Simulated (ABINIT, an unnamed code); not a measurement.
YSF (P4/nmm), treated twice.

```xyz
6
Lattice="3.7730 0.0000 0.0000 0.0000 3.7730 0.0000 0.0000 0.0000 6.8267" Properties=species:S:1:pos:R:3 pbc="T T T"
Y     0.0000    1.8865    1.5512
Y     1.8865    0.0000    5.2755
S     0.0000    1.8865    4.4071
S     1.8865    0.0000    2.4196
F     0.0000    0.0000    0.0000
F     1.8865    1.8865    0.0000
```

The cell and positions are those that the Materials Project relaxed with its own functionals (PBE, PBE+U or r2SCAN), kept fixed.

The first (ABINIT, G0W0 on LDA, norm-conserving files, 4×4×2 mesh, 142 bands, screening to 141.5 eV, Godby-Needs plasmon pole) moved the gap on the mesh from 1.17 eV to 2.90 eV.

**Question.** What gap does the second give (ABINIT, G0W0 on LDA, norm-conserving files, 4×4×2 mesh, 142 bands, screening to 141.5 eV, von der Linden-Horsch plasmon pole)?

2.92 eV, that is +0.02 eV from the first. These two treatments agree here; that need not hold for other pole counts or grids.

In the G0W0 run levels were corrected at 1 k point alone, so a gap called «on the mesh» is the least over those, and an edge elsewhere would be missed.

The 4×4×2 mesh is coarse for this cell, which bears on the long-range parts of exchange and screening.

Measured cost of this study's runs, whether or not they are used above (ABINIT, LDA, YSF, 6 atoms, cutoff 36 Ha), all on 8 MPI ranks of Arm Neoverse V1, shared host:

| run | k-mesh | bands | screening cutoff | frequencies | runs | wall time |
| --- | --- | --- | --- | --- | --- | --- |
| SCF | 6×6×4 | – | – | – | 1 | 40 s |
| states at fixed density | 4×4×2 | 344 | – | – | 1 | 4.9 min |
| screening | 4×4×2 | 142 | 5.2 Ha | plasmon pole | 1 | 1.9 min |
| G0W0 self-energy | 4×4×2 | 142 | 5.2 Ha | plasmon pole | 2 | 10 to 11 s each |

Each time is that of one step. Some steps read the files of earlier runs, which need not all be listed here.

[Paths, hosts, dates, memory and timing lines, banners, echoed tables and standing remarks are left out of the program output.]

[Logs are printed without paths, hosts, clocks, repeated set-up lines and the standing remarks that a program may print on its own settings, such as how far it seeks lower states.]

[Runs of the session that timed out or met a known fault of the program may be left out.]

[Hosts, paths, dates, database ids (printed as entryN), source tags and the programs' standing remarks are cut or masked in the printed files.]

[G0W0 gaps are taken among the corrected bands and points alone; a level outside them can change the order at an edge.]

[Where the unnamed code stands beside ABINIT at settings called matched, ABINIT's density can come from a denser mesh and the files from another edition; pairs whose starting gaps differed by over 0.03 eV were left out, so agreement reads better than it is.]
